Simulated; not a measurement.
**Se_Zn in ZnSe (F-43m), charge +2**

Aim: the structure, spin and electronic states of Se_Zn in ZnSe (F-43m) with charge +2. The model is a cell of 54 host atoms with 1 Zn taken out and 1 Se put in.

Program: an electronic-structure code. Level of theory: plane-wave PAW DFT, r2SCAN and PBEsol; relaxation and single points of a defect supercell at fixed charge in a uniform background. Results are calculated unless marked as measured.

## (1) The starting structure

The cell holds 54 atoms: 26 Zn and 28 Se. Cell: a = 12.017 Å, b = 12.017 Å, c = 12.017 Å, α = 60.0°, β = 60.0°, γ = 60.0°. It derives from ZnSe (space group F-43m). Nearest the centre at fractional (0.333, 0.667, 0.667): Se35 at 0.00 Å, Se30 at 2.45 Å, Se34 at 2.45 Å, Se36 at 2.45 Å, Se18 at 2.45 Å, Zn53 at 4.01 Å, Zn51 at 4.01 Å, Zn47 at 4.01 Å. The cell carries charge +2.

As a file:

```xyz
54
Lattice="0.0000 8.4973 8.4973 8.4973 0.0000 8.4973 8.4973 8.4973 0.0000" Properties=species:S:1:pos:R:3 pbc="T T T"
Zn    0.0000    0.0000    0.0000
Se    1.4162    1.4162    1.4162
Zn    2.8324    2.8324    0.0000
Se    4.2487    4.2487    1.4162
Zn    5.6649    5.6649    0.0000
Se    7.0811    7.0811    1.4162
Zn    2.8324    0.0000    2.8324
Se    4.2487    1.4162    4.2487
Zn    5.6649    2.8324    2.8324
Se    7.0811    4.2487    4.2487
Zn    8.4973    5.6649    2.8324
Se    9.9135    7.0811    4.2487
Zn    5.6649    0.0000    5.6649
Se    7.0811    1.4162    7.0811
Zn    8.4973    2.8324    5.6649
Se    9.9135    4.2487    7.0811
Zn   11.3298    5.6649    5.6649
Se   12.7460    7.0811    7.0811
Zn    0.0000    2.8324    2.8324
Se    1.4162    4.2487    4.2487
Zn    2.8324    5.6649    2.8324
Se    4.2487    7.0811    4.2487
Zn    5.6649    8.4973    2.8324
Se    7.0811    9.9135    4.2487
Zn    2.8324    2.8324    5.6649
Se    4.2487    4.2487    7.0811
Zn    5.6649    5.6649    5.6649
Se    7.0811    7.0811    7.0811
Zn    8.4973    8.4973    5.6649
Se    9.9135    9.9135    7.0811
Zn    5.6649    2.8324    8.4973
Se    7.0811    4.2487    9.9135
Zn    8.4973    5.6649    8.4973
Se    9.9135    7.0811    9.9135
Se   11.3298    8.4973    8.4973
Se   12.7460    9.9135    9.9135
Zn    0.0000    5.6649    5.6649
Se    1.4162    7.0811    7.0811
Zn    2.8324    8.4973    5.6649
Se    4.2487    9.9135    7.0811
Zn    5.6649   11.3298    5.6649
Se    7.0811   12.7460    7.0811
Zn    2.8324    5.6649    8.4973
Se    4.2487    7.0811    9.9135
Zn    5.6649    8.4973    8.4973
Se    7.0811    9.9135    9.9135
Zn    8.4973   11.3298    8.4973
Se    9.9135   12.7460    9.9135
Zn    5.6649    5.6649   11.3298
Se    7.0811    7.0811   12.7460
Zn    8.4973    8.4973   11.3298
Se    9.9135    9.9135   12.7460
Zn   11.3298   11.3298   11.3298
Se   12.7460   12.7460   12.7460
```

The host's dielectric constants go in as inputs: 7.48 for the electrons alone, 10.54 with the ions, computed on the host (DFPT, PBEsol, on the r2SCAN cell), and a cell off the functional's own equilibrium shifts the ionic part.

The cell's shortest repeat is 12.0 Å.

## (2) Relaxing the atoms, r2SCAN

Random displacements of about 0.05 Å break the site symmetry at the start, so that the relaxation can reach a distorted minimum if there is one. Forces are taken at one point at (¼, ¼, ¼). The cell holds 2 electrons fewer than the neutral one, with a uniform background that keeps it neutral on the whole.

Contents of qp2.relax/input.yaml:

```yaml
crystal:
  lattice:
    - [0.0, 2.8324425, 2.8324425]
    - [2.8324425, 0.0, 2.8324425]
    - [2.8324425, 2.8324425, 0.0]
  atoms:
    - { symbol: Zn, position: [0.0, 0.0, 0.0] }
    - { symbol: Se, position: [0.25, 0.25, 0.25] }
  supercell: [3, 3, 3]
  defects: [{ substitution: { at: 34, symbol: Se } }]
total_charge: 2
basis:
  ecutwfc: 500
  xc_grid: 2
hamiltonian:
  xc: r2scan
  pseudopotentials: { kind: paw, paw: { folder: soft_1 } }
kpoints:
  mp_grid: { grid: [1, 1, 1], shift: [0.25, 0.25, 0.25] }
scf:
  occupations: { method: fixed }
  max_iter: 80
output:
  forces: true
  charged_corrections: { epsilon: 7.48, static_epsilon: 10.54 }
relax:
  f_tol: 0.02
  max_steps: 80
  random_displacement: { amplitude: 0.05, seed: 5048 }
checkpoint:
  write: "../qp2.relax.run"
  compress: false
  write_wavefunctions: true
  write_every: 100000
```

Command:

```sh
> dft run input.yaml --threads 32 --pin off --max-ram 56524MiB --backend cuda --events-out ev --progress --plain --runs-dir out --max-vram 78GiB
```

What it wrote:

```text
Engine: dft, aarch64-unknown-linux-gnu
[...]
Pseudopotential: Zn, paw, valence charge 12, recommended cutoff 500 eV (meta_gga), soft_1/Zn.paw
Pseudopotential: Se, paw, valence charge 16, recommended cutoff 500 eV (meta_gga), soft_1/Se.paw
Functional definition: r2SCAN
[...]
Crystal: 54 atoms, lattice volume = 1227.092 Å³
Basis set: ecut = 500 eV, 30923 PW (Γ), exchange–correlation on 180×180×180 points (8 copies of the dense FFT grid, shifted against one another)
Bands: 455, of which v1, the nominal top of the filled ones, is band 379 counted from 1 (378 counted from 0)
[...]
k-points: 1
[...]
Functional: x = r2scan, c = r2scan; τ floored in thin density (d = 2e-4 eV/Å³)
[...]
SCF 1 converged in 10 iterations: F = -239907.280306 eV  dr2 = 6.42e-6
[...]
relax step   1: F+E_penalty+E_count = -239907.28030625 eV  Δ(F+E_penalty+E_count) = +0.000e0 eV  max|allowed force component| = 1.028e0 eV/Å  Δτ_max = 0.0000 Å  (10 SCF iters, dr2 threshold 1.00e-5 eV [...]
[...]
SCF iter   2: F=—  HF=-239908.373863 eV  |F-HF|=—  |Δ(HF+E_count)|=    1.29e0  Δρ=5.34e-3  dr2=1.60e-1  dr2_τ=4.73e-3  ethr=1.69e-4  ⟨swp⟩=3.0  Hψ=627  notcnv=0  defer=74
[...]
SCF iter   7: F=-239908.391609 eV  HF=-239908.391609 eV  |F-HF|=3.75e-7  |Δ(HF+E_count)|=   4.39e-5  Δρ=5.04e-5  dr2=2.64e-5  dr2_τ=4.39e-7  ethr=8.71e-9  ⟨swp⟩=2.0  Hψ=1600  notcnv=0
SCF 2 converged in 7 iterations: F = -239908.391609 eV  dr2 = 2.64e-5
[...]
relax step   7: F+E_penalty+E_count = -239908.53009062 eV  Δ(F+E_penalty+E_count) = -2.161e-3 eV  max|allowed force component| = 1.265e-2 eV/Å  Δτ_max = 0.0213 Å  (8 SCF iters, accepted)
[...]
SCF 8 converged in 2 iterations: F = -239908.530091 eV  dr2 = 1.84e-8
[...]
SCF converged after 2 iterations
[...]
--- Relaxed structure (7 steps of the walk, 5 accepted, 0 SCFs on fresh bases) ---
[...]
```

Elapsed: 8.2 s, on 1 × NVIDIA GB200 with 32 threads of Arm Neoverse V2, shared host; peak memory 2.1 GiB.

Relaxation path:

```
step  energy less that of the first step (eV)  largest force component (eV/Å)
   1                                   0.0000                          1.0276
   2                                  -1.1113                          0.3227
   3                                  -1.2230                          0.2541
   4                                  -1.1936                          0.6347
   5                                  -1.2476                          0.0352
   6                                  -1.2414                          0.0868
   7                                  -1.2498                          0.0127
```

Relaxation steps 4, 6 were tried and not accepted.

The atoms that moved most (Å, from the sites as typed, ahead of the random displacement, the mean shift of all atoms taken out):

```
atom      dx      dy      dz  length
Se30  -0.093   0.164  -0.094   0.210
Se18   0.162  -0.094  -0.092   0.208
Se34  -0.094  -0.095   0.160   0.208
Zn31   0.061   0.061  -0.136   0.161
Zn53  -0.135   0.061   0.061   0.160
Zn23   0.061  -0.134   0.061   0.159
Zn25   0.066   0.076  -0.072   0.123
 Zn5   0.075  -0.072   0.066   0.123
```

The largest force component ends at 0.0127 eV/Å, within the tolerance of 0.02 eV/Å. The energy fell by 1.25 eV, counted from the randomly displaced start.

Neighbours of Se35 at the end:

```
atom  distance (Å)
Se36         2.420
Se18         2.641
Se34         2.642
Se30         2.644
Zn29         4.026
Zn17         4.027
Zn33         4.030
 Zn5         4.110
Zn51         4.110
Zn21         4.110
Zn13         4.110
Zn25         4.111
Zn47         4.112
Zn23         4.127
Zn31         4.128
Zn53         4.128
```

## (3) Single point on the relaxed structure

Defect states can disperse in a cell of this size, so the energy is taken again at a 2×2×2 shifted mesh, on the relaxed structure. This run also reports how far each state near the gap is spread.

The sampling is now a 2×2×2 shifted mesh.

Contents of qp2.point/input.yaml:

```yaml
crystal:
  checkpoint: "../qp2.relax.run"
  host: checkpoint
total_charge: 2
basis:
  ecutwfc: 500
  xc_grid: 2
hamiltonian:
  xc: r2scan
  pseudopotentials: { kind: paw, paw: { folder: soft_1 } }
kpoints:
  mp_grid: { grid: [2, 2, 2], shift: [0.5, 0.5, 0.5] }
scf:
  occupations: { method: fermi_dirac, width: 0.01 }
  max_iter: 80
output:
  forces: true
  eigenvalues: true
  charged_corrections:
    epsilon: 7.48
    static_epsilon: 10.54
    defect_position: [0.333333, 0.666667, 0.666667]
  eigenstates: { localisation: true }
  populations: true
checkpoint:
  read: "../qp2.relax.run"
  write: "../qp2.point.run"
  compress: false
  write_wavefunctions: false
  write_every: 100000
```

What it wrote:

```text
crystal.checkpoint: the structure is that of <dir>, a `relax` run, at its step 7: its result, under r2scan at a charge of 2 e; 54 atoms read, 0 with a starting moment; crystal.structure_sha256 for thi [...]
[...]
Crystal: 54 atoms, lattice volume = 1227.092 Å³
Basis set: ecut = 500 eV, 30923 PW (Γ), exchange–correlation on 180×180×180 points (8 copies of the dense FFT grid, shifted against one another)
Bands: 455, of which v1, the nominal top of the filled ones, is band 379 counted from 1 (378 counted from 0)
[...]
SCF iter   2: F=—  HF=-239911.337044 eV  |F-HF|=—  |Δ(HF+E_count)|=   9.50e-3  Δρ=1.18e-3  dr2=2.26e-2  dr2_τ=1.59e-4  ethr=9.56e-6  ⟨swp⟩=2.2  Hψ=2350  notcnv=0
[...]
SCF iter   7: F=—  HF=-239911.334375 eV  |F-HF|=—  |Δ(HF+E_count)|=   5.01e-6  Δρ=9.36e-6  dr2=1.06e-6  dr2_τ=2.30e-8  ethr=1.26e-9  ⟨swp⟩=2.0  Hψ=3336  notcnv=0
SCF iter   8: F=—  HF=-239911.334375 eV  |F-HF|=—  |Δ(HF+E_count)|=   2.12e-8  Δρ=3.28e-6  dr2=2.06e-7  dr2_τ=8.07e-9  ethr=1.39e-10  ⟨swp⟩=2.0  Hψ=3336  notcnv=0
[...]
SCF 1 converged in 9 iterations: F = -239911.334375 eV  dr2 = 2.67e-8
[...]
SCF converged after 9 iterations
[...]
--- Löwdin populations: 54 sites ---
[...]
spilling = 0.006242 (of n_electrons = 758.000000)
[...]
```

Wall time 5.1 s (1 × NVIDIA GB200 with 32 threads); peak memory 2.8 GiB; 50 s of CPU time.

Under r2SCAN at a 2×2×2 shifted mesh the largest force component on this structure is 0.24 eV/Å, so it isn't at rest in these settings.

States next to the filling edge at the first k-point, on the run's own zero (eigenstates.tsv). The participation number counts the atoms that a state is spread over, of 54; bands count from 0.

```
spin  band  energy (eV)  occupation  participation  largest share on  share
both   373        5.646        2.00           36.2              Se48   0.04
both   374        5.695        2.00           40.6              Se30   0.05
both   375        5.804        2.00           40.1              Se12   0.04
both   376        5.804        2.00           40.0              Se16   0.04
both   377        6.239        2.00           36.9               Se2   0.05
both   378        6.239        2.00           36.9              Se44   0.05
both   379        7.354        0.00            5.2              Se35   0.33
both   380        7.358        0.00            5.1              Se35   0.33
both   381        7.715        0.00            4.1              Se35   0.37
both   382        8.842        0.00           51.6               Zn1   0.02
both   383        9.535        0.00           42.4              Zn31   0.04
```

Under r2SCAN at the first k-point of a 2×2×2 shifted mesh, the highest filled state is spread over 37 of 54 atoms, and the lowest empty one, 1.11 eV above it, is spread over 5 of 54 atoms.

## (4) Single point, PBEsol

PBEsol on the same structure is run to see how far the result rests on the functional, though not on the errors that semilocal functionals share.

Contents of qp2.pbesol/input.yaml:

```yaml
crystal:
  checkpoint: "../qp2.relax.run"
  host: checkpoint
total_charge: 2
basis:
  ecutwfc: 420
  xc_grid: 2
hamiltonian:
  xc: pbesol
  pseudopotentials: { kind: paw, paw: { folder: soft_1 }, xc_functional: pbe }
kpoints:
  mp_grid: { grid: [2, 2, 2], shift: [0.5, 0.5, 0.5] }
scf:
  occupations: { method: fermi_dirac, width: 0.01 }
  max_iter: 80
output:
  forces: true
  eigenvalues: true
  charged_corrections:
    epsilon: 7.48
    static_epsilon: 10.54
    defect_position: [0.333333, 0.666667, 0.666667]
checkpoint:
  write: "../qp2.pbesol.run"
  compress: false
  write_wavefunctions: false
  write_every: 100000
```

What it wrote:

```text
[...]
Crystal: 54 atoms, lattice volume = 1227.092 Å³
Basis set: ecut = 420 eV, 23973 PW (Γ), exchange–correlation on 162×162×162 points (8 copies of the dense FFT grid, shifted against one another)
Bands: 455, of which v1, the nominal top of the filled ones, is band 379 counted from 1 (378 counted from 0)
[...]
SCF iter   2: F=—  HF=-237231.020987 eV  |F-HF|=—  |Δ(HF+E_count)|=    1.59e1  Δρ=1.65e-2  dr2=5.62e0  ethr=3.10e-3  ⟨swp⟩=3.5  Hψ=3665  notcnv=0  defer=278
[...]
automatic band count: iteration 3 solves 440 bands in place of 455: the levels show a gap, and the empty bands left out lie too high to hold charge; the band table lists the bands solved (type scf.n_e [...]
[...]
SCF iter   8: F=—  HF=-237228.584917 eV  |F-HF|=—  |Δ(HF+E_count)|=   1.32e-3  Δρ=3.22e-4  dr2=7.60e-4  ethr=2.16e-7  ⟨swp⟩=2.0  Hψ=3061  notcnv=0  defer=219
[...]
SCF iter  12: F=—  HF=-237228.587031 eV  |F-HF|=—  |Δ(HF+E_count)|=   7.77e-7  Δρ=1.34e-5  dr2=1.18e-6  ethr=2.94e-10  ⟨swp⟩=2.0  Hψ=3037  notcnv=0  defer=219
[...]
SCF 1 converged in 14 iterations: F = -237228.587031 eV  dr2 = 1.73e-8
[...]
SCF converged after 14 iterations
[...]
```

The job ended after 3 s (1 × NVIDIA GB200 with 32 threads; peak memory 1.4 GiB).

Under PBEsol at a 2×2×2 shifted mesh the largest force component on this structure is 0.30 eV/Å, so it isn't at rest in these settings. Filled and empty levels lie 0.81 eV apart.

From the caveats of place-levels on the r2SCAN run of this state at a 2×2×2 shifted mesh, each cut to its opening words:

- charge +2: its alignment with the host at atomic sites is doubtful: the mean over the far sites moves by -0.1053 eV from their farther parts to their nearer, more than [...]
- charge +2: its sublattices stand up to 0.0089 Å off the host's, which by the two runs' forces adds about +0.02 eV to its energy against the host's, and moves the band [...]

## (5) What came out

| Quantity | Value |
| --- | --- |
| charge | +2 |
| total moment | none, the run has no spin polarisation |
| energy gained in the first finished relaxation of this state as set up | 1.25 eV, from the randomly displaced start |
| largest displacement from the ideal sites (r2SCAN) | 0.21 Å |
| neighbours of Se35 (r2SCAN) | Se 2.42, Se 2.64, Se 2.64, Se 2.64, Zn 4.03, Zn 4.03, Zn 4.03 Å |
| move of Se35 off its site | 0.04 Å |
| highest filled state at the first k-point | spread over 37 of 54 atoms |
| lowest empty state at the first k-point | 1.11 eV above it, spread over 5 of 54 atoms |

At charge +2 the cell relaxes by 1.25 eV from its start (a figure that depends in part on that start) in its first finished relaxation; after the last one (r2SCAN) atoms stand up to 0.21 Å from the ideal sites; at the first k-point the highest filled state is spread over 37 of 54 atoms and the lowest empty one lies 1.11 eV above it. place-levels (r2SCAN) holds charge +2 at 0 μB, and puts (+2/+1) at -0.12 eV above the valence top, with a gap of 1.86 eV. The energy fell by 1.250 eV from the randomly displaced start; against the sites as typed, Se30 ends farthest off, by 0.21 Å, once the mean shift is taken out. Under r2SCAN at a 2×2×2 shifted mesh the largest force component on this structure is 0.24 eV/Å, so it isn't at rest in these settings. Against a neutral run at the same places, place-levels reads the difference in charge as narrow (0.82 Å where it is widest against the cell, wide from 1.70 Å); the carrier so read can be that of either run. Limits: r2SCAN makes the gap too small and tends to spread out bound carriers; force components of up to 0.24 eV/Å remain in a run at the final settings.

[Logs are printed without paths, hosts, clocks, repeated set-up lines and the standing remarks that a program may print on its own settings, such as how far it seeks lower states.]

[Hosts, paths, dates, database ids (printed as entryN), source tags and the programs' standing remarks are cut or masked in the printed files.]

[A defect's name tells the site on which it was built; relaxed atoms can leave that site.]

[For some hosts the program warned that the k-mesh of the response run may be too coarse for force constants and the static dielectric constant; such warnings are not shown here.]
